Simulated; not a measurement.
# HoAg: which magnetic order is lowest

Aim: find out whether HoAg carries moments, and which collinear order costs least.

Method: PBE with U = 3.6 eV on Ho f; plane-wave spin-polarised DFT, collinear, default PAW files, self-consistent single point.

In doubt: a part-filled 4f shell, where there is one, can sit in one of many states (steps 2, 3, 4, 5), so energies may not be the lowest and differences between runs may mislead; couplings from runs with rigid moments are approximate, which bears on exchange couplings and what follows from them; derivatives with an open 4f shell can jump between states (in some of the runs), which bears on exchange couplings and what follows from them.

## (1) The structure

Symmetry: Pm-3m, No. 221, cubic system. The conventional cell has a = 3.600 Å, b = 3.600 Å, c = 3.600 Å, α = 90.00°, β = 90.00°, γ = 90.00°. Ho has 8 Ag at 3.12 Å nearest. Nearest to Ag lie 8 Ho at 3.12 Å. Farther neighbours are not listed.

## (2) Run 1 (ferro +)

The density is converged from the given moments; the state reached depends on that start.

All moments start parallel, the simplest order.

input.yaml reads:

```yaml
crystal:
  lattice:
    - [3.6, 0.0, 0.0]
    - [0.0, 3.6, 0.0]
    - [0.0, 0.0, 3.6]
  atoms:
    - { symbol: Ho, position: [0.5, 0.5, 0.5], spin: 4.0 }
    - { symbol: Ag, position: [0.0, 0.0, 0.0] }
magnetization:
  spin_polarized: true
kpoints:
  mp_grid: { grid: [10, 10, 10] }
hamiltonian:
  xc: pbe
  hubbard: { sites: [{ species: Ho, l: f, u_eff: 3.6 }] }
scf:
  occupations: { method: fermi_dirac, width: 0.1 }
  lower_state_search: "off"
checkpoint:
  write: ground.run
  compress: false
  write_wavefunctions: false
  write_every: 100000
```

Launch:

```sh
$ dft run input.yaml --threads 2 --pin off --max-ram 5120MiB --backend cpu --events-out ev --progress --plain --runs-dir out
```

Numbers of over 12 decimals in the logs are rounded to 6 here.

Output:

```text
Ho: projections on atomic orbitals take those of the free atom [Kr 4d10] 4f11 5s2 5p6 5d0 6s2, of charge +0.00 (hamiltonian.pseudopotentials.projection_atoms); the dataset's partial waves leave at most 4.5e-4 of an orbital's norm unspanned inside its sphere
Ag: projections on atomic orbitals take those of the free atom [Ar 3d10] 4s2 4p6 4d10 5s1, of charge +0.00 (hamiltonian.pseudopotentials.projection_atoms); the dataset's partial waves leave at most 1.2e-5 of an orbital's norm unspanned inside its sphere
Engine: dft, x86_64-unknown-linux-gnu
Pseudopotentials: kind: paw
Pseudopotential: Ho, paw, valence charge 21, recommended cutoff 420 eV (normal), Ho.paw
Pseudopotential: Ag, paw, valence charge 19, recommended cutoff 420 eV (normal), Ag.paw
Functional definition: PBE
  parameter kappa = 0.804
  parameter beta = 0.066725
  exchange = pbe_x(kappa = kappa, mu = beta*pi^2/3)
  correlation = pbe_c(beta = beta)
Crystal: 2 atoms, lattice volume = 46.656 Å³
Basis set: ecut = 420 eV, 925 PW (Γ)
Bands: 27, of which v1, the nominal top of the filled ones, is band 20 counted from 1 (19 counted from 0)
Symmetry: 48 space group operations
Space group: Pm-3m (ITA 221), of the structure as read, at distance tolerance 3.6e-5 Å
Magnetic group: BNS 221.92 (UNI 1594), of the structure as read, at distance tolerance 3.6e-5 Å
k-points: 56 of 1000
Non-local potential: Ho, projectors of the file, l = 0: 3, l = 1: 2, l = 2: 2, l = 3: 3
Non-local potential: Ag, projectors of the file, l = 0: 3, l = 1: 2, l = 2: 2, l = 3: 1
PAW form: soft (Blöchl's): semilocal exchange-correlation on the pseudo side does not see the compensation charge
PAW one-centre angular grid: Ho, 590 points (default); XC on 64 Gauss nodes
PAW one-centre angular grid: Ag, 590 points (default); XC on 64 Gauss nodes
Initial density: superposition of atomic densities (chi_scale 0.1, normalization cell)
Starting moments: Σ|m| = 4 μB on 1 of 2 sites
Initial wavefunctions: pseudopotential atomic-orbital guess
Functional: x = pbe(κ = 0.804, μ = 0.219515), c = pbe(β = 0.066725)
SCF iter   1: F=—  HF=-18906.977754 eV  |F-HF|=—  |Δ(HF+E_count)|=         —  Δρ=1.14e-1 (↑8.89e-2 ↓1.14e-1)  dr2=3.23e0  dr2_m=3.77e0  M=3.907 μB ∫|m|=3.941 μB  β_m=1.00  ethr=3.10e-3  ⟨swp⟩=5.1  Hψ=13095  notcnv=0
preconditioner: auto → Kerker (q_TF=auto, 2.659 Å⁻¹)  [metal: Δε(μ)=0.002 eV  Ē_g=9.605 eV  σ=0.100 eV  W_gap=0.01  n_scr=18 (ndim 8)  ℏωp=29.8 eV  f_vac=0.000  D(μ)=16.46/eV (n_scr^D=388)]
spin=Collinear: Kerker preconditioning applied to the charge; magnetization (m = ρ↑ − ρ↓) channel mixes plain (no charge-response kernel on spin).
SCF iter   2: F=—  HF=-18905.948512 eV  |F-HF|=—  |Δ(HF+E_count)|=    1.03e0  Δρ=6.08e-2 (↑1.97e-2 ↓6.08e-2)  dr2=2.27e0  dr2_m=3.88e-1  M=3.219 μB ∫|m|=3.248 μB  β_m=0.30  ethr=3.10e-3  ⟨swp⟩=2.1  Hψ=6506  notcnv=0
SCF iter   3: F=—  HF=-18907.138365 eV  |F-HF|=—  |Δ(HF+E_count)|=    1.19e0  Δρ=1.82e-1 (↑1.68e-2 ↓1.82e-1)  dr2=1.37e1  dr2_m=3.33e0  M=4.847 μB ∫|m|=4.852 μB  β_m=1.00  ethr=3.10e-3  ⟨swp⟩=3.1  Hψ=5909  notcnv=0  defer=1
SCF iter   4: F=—  HF=-18905.827097 eV  |F-HF|=—  |Δ(HF+E_count)|=    1.31e0  Δρ=7.89e-2 (↑7.89e-2 ↓2.93e-2)  dr2=1.28e0  dr2_m=1.15e0  M=3.985 μB ∫|m|=3.995 μB  β_m=0.30  ethr=3.10e-3  ⟨swp⟩=2.4  Hψ=6599  notcnv=0
SCF iter   5: F=—  HF=-18907.978291 eV  |F-HF|=—  |Δ(HF+E_count)|=    2.15e0  Δρ=1.38e-1 (↑5.46e-2 ↓1.38e-1)  dr2=2.75e0  dr2_m=3.93e0  M=3.155 μB ∫|m|=3.187 μB  β_m=0.30  ethr=3.10e-3  ⟨swp⟩=2.3  Hψ=5946  notcnv=0
SCF iter   6: F=—  HF=-18909.091857 eV  |F-HF|=—  |Δ(HF+E_count)|=    1.11e0  Δρ=1.03e-1 (↑3.03e-2 ↓1.03e-1)  dr2=2.13e0  dr2_m=1.87e0  M=3.140 μB ∫|m|=3.168 μB  β_m=0.30  ethr=3.10e-3  ⟨swp⟩=2.4  Hψ=5197  notcnv=0
SCF iter   7: F=—  HF=-18909.633548 eV  |F-HF|=—  |Δ(HF+E_count)|=   5.42e-1  Δρ=7.72e-2 (↑1.51e-2 ↓7.72e-2)  dr2=1.63e0  dr2_m=8.85e-1  M=3.127 μB ∫|m|=3.155 μB  β_m=0.30  ethr=3.10e-3  ⟨swp⟩=2.3  Hψ=3991  notcnv=0
SCF iter   8: F=—  HF=-18909.942323 eV  |F-HF|=—  |Δ(HF+E_count)|=   3.09e-1  Δρ=6.15e-2 (↑5.29e-3 ↓6.15e-2)  dr2=1.51e0  dr2_m=4.12e-1  M=3.114 μB ∫|m|=3.139 μB  β_m=0.30  ethr=3.10e-3  ⟨swp⟩=1.1  Hψ=3265  notcnv=0
Mixer restart at iter 8: flushing history
spin-set hold released at iteration 8 (site moments contracting): the magnetisation degrees of freedom join the quasi-Newton model from the next iteration; the mixer history was flushed
SCF iter   9: F=—  HF=-18909.929755 eV  |F-HF|=—  |Δ(HF+E_count)|=   1.26e-2  Δρ=3.28e-2 (↑1.03e-2 ↓3.28e-2)  dr2=6.43e-1  dr2_m=5.97e-2  M=3.581 μB ∫|m|=3.594 μB  β_m=0.24  ethr=3.10e-3  ⟨swp⟩=3.8  Hψ=6067  notcnv=0  defer=39
[...]
SCF iter  13: F=—  HF=-18909.889008 eV  |F-HF|=—  |Δ(HF+E_count)|=   2.55e-3  Δρ=1.19e-2 (↑1.48e-3 ↓1.19e-2)  dr2=4.63e-2  dr2_m=1.50e-2  M=3.317 μB ∫|m|=3.336 μB  β_m=0.23  ethr=6.53e-5  ⟨swp⟩=1.5  Hψ=3701  notcnv=0  defer=80
SCF iter  14: F=—  HF=-18909.892467 eV  |F-HF|=—  |Δ(HF+E_count)|=   3.46e-3  Δρ=4.88e-3 (↑8.20e-4 ↓4.88e-3)  dr2=8.72e-3  dr2_m=2.12e-3  M=3.303 μB ∫|m|=3.322 μB  β_m=0.24  ethr=6.53e-5  ⟨swp⟩=2.0  Hψ=5102  notcnv=0  defer=80
SCF iter  15: F=—  HF=-18909.892582 eV  |F-HF|=—  |Δ(HF+E_count)|=   1.15e-4  Δρ=4.47e-4 (↑4.22e-4 ↓4.47e-4)  dr2=1.63e-4  dr2_m=5.93e-5  M=3.286 μB ∫|m|=3.306 μB  β_m=0.62  ethr=2.18e-5  ⟨swp⟩=2.0  Hψ=5080  notcnv=0  defer=80
SCF iter  16: F=—  HF=-18909.892627 eV  |F-HF|=—  |Δ(HF+E_count)|=   4.51e-5  Δρ=1.74e-3 (↑2.09e-4 ↓1.74e-3)  dr2=1.27e-3  dr2_m=3.73e-4  M=3.279 μB ∫|m|=3.299 μB  β_m=0.62  ethr=4.08e-7  ⟨swp⟩=2.0  Hψ=5071  notcnv=0  defer=80
SCF iter  17: F=—  HF=-18909.892577 eV  |F-HF|=—  |Δ(HF+E_count)|=   5.03e-5  Δρ=4.37e-4 (↑6.65e-5 ↓4.37e-4)  dr2=1.18e-4  dr2_m=1.91e-5  M=3.283 μB ∫|m|=3.303 μB  β_m=0.51  ethr=4.08e-7  ⟨swp⟩=2.0  Hψ=4769  notcnv=0  defer=80
SCF iter  18: F=—  HF=-18909.892569 eV  |F-HF|=—  |Δ(HF+E_count)|=   8.12e-6  Δρ=2.59e-5 (↑1.38e-5 ↓2.59e-5)  dr2=9.59e-7  dr2_m=4.22e-8  M=3.286 μB ∫|m|=3.305 μB  β_m=0.55  ethr=2.96e-7  ⟨swp⟩=1.1  Hψ=3459  notcnv=0  defer=78
SCF iter  19: F=—  HF=-18909.892569 eV  |F-HF|=—  |Δ(HF+E_count)|=   7.18e-7  Δρ=6.17e-5 (↑1.06e-5 ↓6.17e-5)  dr2=2.04e-6  dr2_m=3.39e-7  M=3.286 μB ∫|m|=3.305 μB  β_m=0.55  ethr=2.40e-9  ⟨swp⟩=2.0  Hψ=4945  notcnv=0  defer=78
iter 20 met the thresholds in force, and the SCF goes on: an eigenvalue changes by 0.89 meV, over its tolerance of 0.50 meV (output.eigenvalues, Limitations)
SCF iter  20: F=-18909.892569 eV  HF=-18909.892569 eV  |F-HF|=7.63e-9  |Δ(HF+E_count)|=   2.68e-8  Δρ=8.53e-6 (↑2.37e-6 ↓8.53e-6)  dr2=3.74e-8  dr2_m=6.95e-9  M=3.286 μB ∫|m|=3.305 μB  β_m=0.77  ethr=2.50e-10  ⟨swp⟩=2.6  Hψ=9456  notcnv=0
SCF iter  21: F=-18909.892569 eV  HF=-18909.892569 eV  |F-HF|=2.62e-10  |Δ(HF+E_count)|=   8.91e-9  Δρ=6.52e-7 (↑6.13e-7 ↓6.52e-7)  dr2=3.15e-10  dr2_m=4.83e-11  M=3.286 μB ∫|m|=3.305 μB  ethr=9.35e-11  ⟨swp⟩=1.6  Hψ=8614  notcnv=0
SCF 1 converged in 21 iterations: F = -18909.892569 eV  dr2 = 3.15e-10
  greatest PAW one-centre occupation: 1.002 electrons in one spin orbital (limit 2), on the Ho atom at site 0 (counted from 0), in its partial waves of l = 0
SCF converged after 21 iterations
an eigenvalue changed by more than its tolerance at an iteration that met the thresholds in force, so the SCF went on 1 time: the last check found none over its tolerance
Magnetization: 3.2858 μB (21.6429 up, 18.3571 down)
Absolute magnetization: 3.2995 μB (∫|ρ↑−ρ↓|, with the PAW one-centre terms)
Spin contamination: 0.0431 ħ² per cell (⟨S²⟩ above its minimum at these occupations)
Per-site moments (μB) at R_I (Å): [(3.239531, 1.286048), (0.000820527, 1.286048)]
Free energy (F): -18909.892569 eV
Harris-Foulkes:  -18909.892569 eV  (|F-HF|=2.62e-10)
Internal energy: -18909.785454 eV  (E = F + TS)
E sigma→0 (E₀):  -18909.839012 eV
Entropy (-TS):   -0.107115 eV (-53.557 meV/atom)
Fermi energy:    14.876158 eV
--- Per-component energies (eV) ---
  E_band       = -226.411244
  E_kinetic    = 893.299847
  E_local      = -6079.951869  (includes V_loc(G=0)·N_el)
  E_nonlocal   = 727.771130
  E_hartree    = 2674.613650
  E_xc         = -377.236284
  E_vxc        = -455.345031  (∫ρ·V_xc dr)
  E_hubbard    = 0.415438  (on-site DFT+U / exact-exchange correction)
  E_vhub       = -18.544710  (the Hubbard potential's part of the band-sum identity)
  E_paw        = -10917.926303  (= ΣΔE_a)
  E_vpaw       = -642.868719  (= ΣTr[D̂ρ^β])
  E_aug_tail   = 0.000348  (compensation charges beyond the density's cutoff)
  E_ewald      = -5830.771411
  E_smearing   = -0.107115  (= −TS)
  E_closure    = 0.000000  (closes the sum)
  Σ components = -18909.892569   (vs F -18909.892569, Δ=0.00e0)
Occupation matrices written to <dir>
```

Wall time 14 s (2 threads of Intel Xeon Platinum 8375C at 2.90GHz (Ice Lake), shared host); peak memory 0.47 GiB; 23 s of CPU time.

Reading the cycles: dr2 is the Hartree energy of the density residual (eV), the measure of convergence; HF is the Harris–Foulkes estimate of the energy, which meets the free energy F at convergence.

Site moment by atom:

```csv
atom,site moment (μB)
Ho1,3.24
Ag2,0.00
```

The run ends ferromagnetic, with moments up to 3.24 μB.

## (3) Order 2, typed as antiferro q=(1/2,1/2,1/2) +−

Wavevectors q are in fractions of the reciprocal vectors of the first cell as typed.

Opposed moments come next; the k mesh has the same density, so that energies compare.

The cell is doubled to 4 atoms to hold this order.

input.yaml, the sections that differ from step 2:

```yaml
crystal:
  lattice:
    - [7.2, 0.0, 0.0]
    - [3.6, 3.6, 0.0]
    - [3.6, 0.0, 3.6]
  atoms:
    - { symbol: Ho, position: [0.75, 0.5, 0.5], spin: 4.0 }
    - { symbol: Ho, position: [0.25, 0.5, 0.5], spin: -4.0 }
    - { symbol: Ag, position: [0.0, 0.0, 0.0] }
    - { symbol: Ag, position: [0.5, 0.0, 0.0] }
kpoints:
  mp_grid: { grid: [5, 10, 10] }
output:
  write_density: true
  write_potential: true
  elf: true
  volumetric_format: npy
# magnetization, hamiltonian, scf, checkpoint: as in step 2
```

Output:

```text
[...]
Crystal: 4 atoms, lattice volume = 93.312 Å³
Basis set: ecut = 420 eV, 1837 PW (Γ)
Bands: 53, of which v1, the nominal top of the filled ones, is band 40 counted from 1 (39 counted from 0)
[... 1 set-up line as in the run before ...]
[...]
k-points: 28 of 500
[...]
Starting moments: Σ|m| = 8 μB on 2 of 4 sites
Starting magnetic order: antiferromagnet; a translation exchanges its spin sublattices: spin-degenerate at every k-point
[...]
SCF iter   1: F=—  HF=-37814.003594 eV  |F-HF|=—  |Δ(HF+E_count)|=         —  Δρ=1.01e-1 (↑1.01e-1 ↓1.01e-1)  dr2=6.50e0  dr2_m=7.43e0  M=0.000 μB ∫|m|=7.582 μB  β_m=1.00  ethr=3.10e-3  ⟨swp⟩=5.6  Hψ=5934  notcnv=0  defer=5
[...]
SCF iter  21: F=-37819.791299 eV  HF=-37819.791299 eV  |F-HF|=2.82e-8  |Δ(HF+E_count)|=   1.09e-7  Δρ=4.48e-6 (↑4.48e-6 ↓4.48e-6)  dr2=3.23e-8  dr2_m=7.56e-9  M=0.000 μB ∫|m|=6.587 μB  ethr=1.25e-10  ⟨swp⟩=9.8  Hψ=6490  notcnv=0
SCF 1 converged in 21 iterations: F = -37819.791299 eV  dr2 = 3.23e-8
[...]
SCF converged after 21 iterations
Magnetization: 0.0000 μB (40.0000 up, 40.0000 down)
Absolute magnetization: 6.5737 μB (∫|ρ↑−ρ↓|, with the PAW one-centre terms)
[...]
Per-site moments (μB) at R_I (Å): [(3.246350, 1.286048), (-3.246350, 1.286048), (-2.1923003910236763e-16, 1.286048), (1.8324479948743023e-16, 1.286048)]
Free energy (F): -37819.791299 eV
[...]
Internal energy: -37819.579312 eV  (E = F + TS)
E sigma→0 (E₀):  -37819.685305 eV
Entropy (-TS):   -0.211987 eV (-52.997 meV/atom)
Fermi energy:    14.868344 eV
[...]
--- Band table (eV; the first three rows and the last of 56) ---
  k-point 0 ↑: bands = [... 36 lower, 13.9732, 13.9732, 14.5541, 14.5541, 14.5541, 16.4553, 16.4553, 17.5176, ... 9 higher]
  k-point 1 ↑: bands = [... 36 lower, 14.1087, 14.1087, 14.5486, 14.5598, 14.5598, 16.4169, 16.4281, 18.0314, ... 9 higher]
  k-point 2 ↑: bands = [... 36 lower, 14.4722, 14.4722, 14.5354, 14.5893, 14.5893, 16.0702, 16.3542, 18.8116, ... 9 higher]
  k-point 27 ↓: bands = [... 36 lower, 14.5530, 14.5614, 14.5632, 15.5641, 15.6675, 15.8323, 16.3403, 17.6904, ... 9 higher]
Occupation matrices written to <dir>
```

Wall time 15 s (2 threads); peak memory 0.63 GiB.

Site moment by atom:

```csv
atom,site moment (μB)
Ho1,3.25
Ho2,-3.25
Ag3,0.00
Ag4,0.00
```

The run ends antiferromagnetic, with moments up to 3.25 μB, 1.54 meV an atom below the first run in free energy.

## (4) Run 3 (antiferro q=(0,1/2,1/2) +−)

A self-consistent run from these starting moments shows which magnetic state they lead to.

The cell is doubled to 4 atoms to hold this order.

This run holds the same structure in another cell (a 7.200 → 3.600 Å, b 5.091 → 7.200 Å, α 60.0 → 45.0°, β 45.0 → 90.0°, γ 45.0 → 90.0°).

input.yaml, the sections that differ from step 3:

```yaml
crystal:
  lattice:
    - [3.6, 0.0, 0.0]
    - [0.0, 7.2, 0.0]
    - [0.0, 3.6, 3.6]
  atoms:
    - { symbol: Ho, position: [0.5, 0.0, 0.5], spin: 4.0 }
    - { symbol: Ho, position: [0.5, 0.5, 0.5], spin: -4.0 }
    - { symbol: Ag, position: [0.0, 0.0, 0.0] }
    - { symbol: Ag, position: [0.0, 0.5, 0.0] }
kpoints:
  mp_grid: { grid: [10, 5, 10] }
# magnetization, hamiltonian, scf, checkpoint: as in step 3
# output: removed
```

Output:

```text
[...]
Crystal: 4 atoms, lattice volume = 93.312 Å³
Basis set: ecut = 420 eV, 1813 PW (Γ)
Bands: 53, of which v1, the nominal top of the filled ones, is band 40 counted from 1 (39 counted from 0)
Symmetry: 16 space group operations
[...]
k-points: 72 of 500
[...]
Starting moments: Σ|m| = 8 μB on 2 of 4 sites
[...]
Per-site moments (μB) at R_I (Å): [(3.588385, 1.286048), (-3.588385, 1.286048), (-2.0781867334100553e-16, 1.286048), (2.194589938401457e-16, 1.286048)]
Free energy (F): -37820.013466 eV
[...]
Internal energy: -37819.796422 eV  (E = F + TS)
E sigma→0 (E₀):  -37819.904944 eV
Entropy (-TS):   -0.217044 eV (-54.261 meV/atom)
Fermi energy:    15.042708 eV
[...]
Occupation matrices written to <dir>
[key lines of the parts left out:]
SCF converged after 25 iterations
Magnetization: 0.0000 μB (40.0000 up, 40.0000 down)
```

The job ended after 33 s (2 threads; peak memory 0.86 GiB).

Site moment by atom:

```csv
atom,site moment (μB)
Ho1,3.59
Ho2,-3.59
Ag3,0.00
Ag4,0.00
```

The run ends antiferromagnetic, with moments up to 3.59 μB, 57.1 meV an atom below the first run in free energy.

## (5) Start 4: antiferro q=(0,0,1/2) +−

This order needs a doubled cell of 4 atoms.

This run holds the same structure in another cell (b 7.200 → 3.600 Å, c 5.091 → 7.200 Å, α 45.0 → 90.0°).

input.yaml, the sections that differ from step 4:

```yaml
crystal:
  lattice:
    - [3.6, 0.0, 0.0]
    - [0.0, 3.6, 0.0]
    - [0.0, 0.0, 7.2]
  atoms:
    - { symbol: Ho, position: [0.5, 0.5, 0.25], spin: 4.0 }
    - { symbol: Ho, position: [0.5, 0.5, 0.75], spin: -4.0 }
    - { symbol: Ag, position: [0.0, 0.0, 0.0] }
    - { symbol: Ag, position: [0.0, 0.0, 0.5] }
kpoints:
  mp_grid: { grid: [10, 10, 5] }
# magnetization, hamiltonian, scf, checkpoint: as in step 4
```

Output:

```text
[...]
Crystal: 4 atoms, lattice volume = 93.312 Å³
Basis set: ecut = 420 eV, 1809 PW (Γ)
Bands: 53, of which v1, the nominal top of the filled ones, is band 40 counted from 1 (39 counted from 0)
[... 1 set-up line as in the run before ...]
[...]
k-points: 63 of 500
[...]
Starting moments: Σ|m| = 8 μB on 2 of 4 sites
[...]
Per-site moments (μB) at R_I (Å): [(3.269903, 1.286048), (-3.269903, 1.286048), (9.340546319659934e-16, 1.286048), (-9.359305886962481e-16, 1.286048)]
Free energy (F): -37819.801972 eV
[...]
Internal energy: -37819.591270 eV  (E = F + TS)
E sigma→0 (E₀):  -37819.696621 eV
Entropy (-TS):   -0.210701 eV (-52.675 meV/atom)
Fermi energy:    14.886564 eV
[...]
Occupation matrices written to <dir>
[key lines of the parts left out:]
SCF converged after 26 iterations
Magnetization: 0.0000 μB (40.0000 up, 40.0000 down)
```

Run time: 28 s. Hardware: 2 threads; peak memory 0.8 GiB; 52 s of CPU time.

The run ends antiferromagnetic, with moments up to 3.27 μB, 4.21 meV an atom below the first run in free energy.

## (6) Energies of the orders

Lowest of the starts tried; no proof of the ground state. Ranking, by row:

```csv
typed order,final state,order kept,energy over the lowest (meV an atom),energy (meV a magnetic atom),largest moment (μB),net moment (μB a cell),atoms
"antiferro q=(0,1/2,1/2) +-",antiferromagnetic,yes,0,0,3.588,0,4
"antiferro q=(0,0,1/2) +-",antiferromagnetic,yes,52.87,105.7,3.27,0,4
"antiferro q=(1/2,1/2,1/2) +-",antiferromagnetic,yes,55.54,111.1,3.246,0,4
ferro +,ferromagnetic,yes,57.08,114.2,3.24,3.286,2
```

## (7) Check by the couplings

Couplings from a run on the lowest state (rigid moments), the nearest shells, then any above a tenth of the largest J:

```csv
pair,distance (Å),mean J (meV),range within the shell (meV)
Ho–Ho,3.60,-0.129,0.50
Ho–Ho,5.09,-0.0394,0.012
Ho–Ho,6.24,0.0833,0
Ho–Ho,7.20,0.0265,0.033
Ho–Ho,8.05,0.0109,0.0054
Ho–Ho,8.82,0.00206,0
Ho–Ho,10.18,-0.00564,0
Ho–Ho,10.80,0.00315,0.0054
```

With E = −Σ J e·e over ordered pairs, summed pair by pair out to 11.38 Å, the orders cost (meV a magnetic atom):

```csv
typed order,self-consistent,from the couplings
"antiferro q=(0,1/2,1/2) +-",0.0,0.0
"antiferro q=(0,0,1/2) +-",105.7,2.2
"antiferro q=(1/2,1/2,1/2) +-",111.1,2.9
ferro +,114.2,2.4
```

## (8) Summary of results

```
lowest state found                : antiferromagnetic (typed antiferro q=(0,1/2,1/2) +−)
largest site moment in that state : 3.59 μB
net moment a cell in that state   : 0 μB
next state                        : antiferromagnetic, 106 meV a magnetic atom higher
```

What this shows: Of the runs that finished, the antiferromagnetic state from the start «antiferro q=(0,1/2,1/2) +−» lies lowest, with moments up to 3.59 μB, 106 meV a magnetic atom below the next, another antiferromagnetic state. The couplings rank the orders otherwise than the self-consistent runs; why was not tested.

What this leaves open: Only free energies at a smearing of 0.1 eV are compared; with states at the Fermi level the differences shift at zero width. Only 4 distinct collinear end states were compared; further patterns, canted and longer-period orders are not in the ranking. The cell is a database entry; whether it is the phase that this substance takes at low temperature was not checked, so the results belong to this structure alone. The program's own search for lower states was off in the run that this rests on. The orders lie much further apart than the couplings allow: they ended in unlike orbital states under U, so the ranking is not one of magnetic orders alone and the state may not be the lowest. Open f shells have many stationary orbital fillings and no spin–orbit coupling acts here, so the state need not be the lowest and spin-only moments miss the orbital part.

[Logs and program files are shortened in this print: banners, set-up blocks, solver, clock and traceback lines can be left out without a mark of their own.]

[Logs are printed without paths, hosts, clocks, repeated set-up lines and the standing remarks that a program may print on its own settings, such as how far it seeks lower states.]

[Hosts, paths, dates, database ids (printed as entryN), source tags and the programs' standing remarks are cut or masked in the printed files.]

[Where a cell is said to come from a database of computed structures, the database is the Materials Project.]
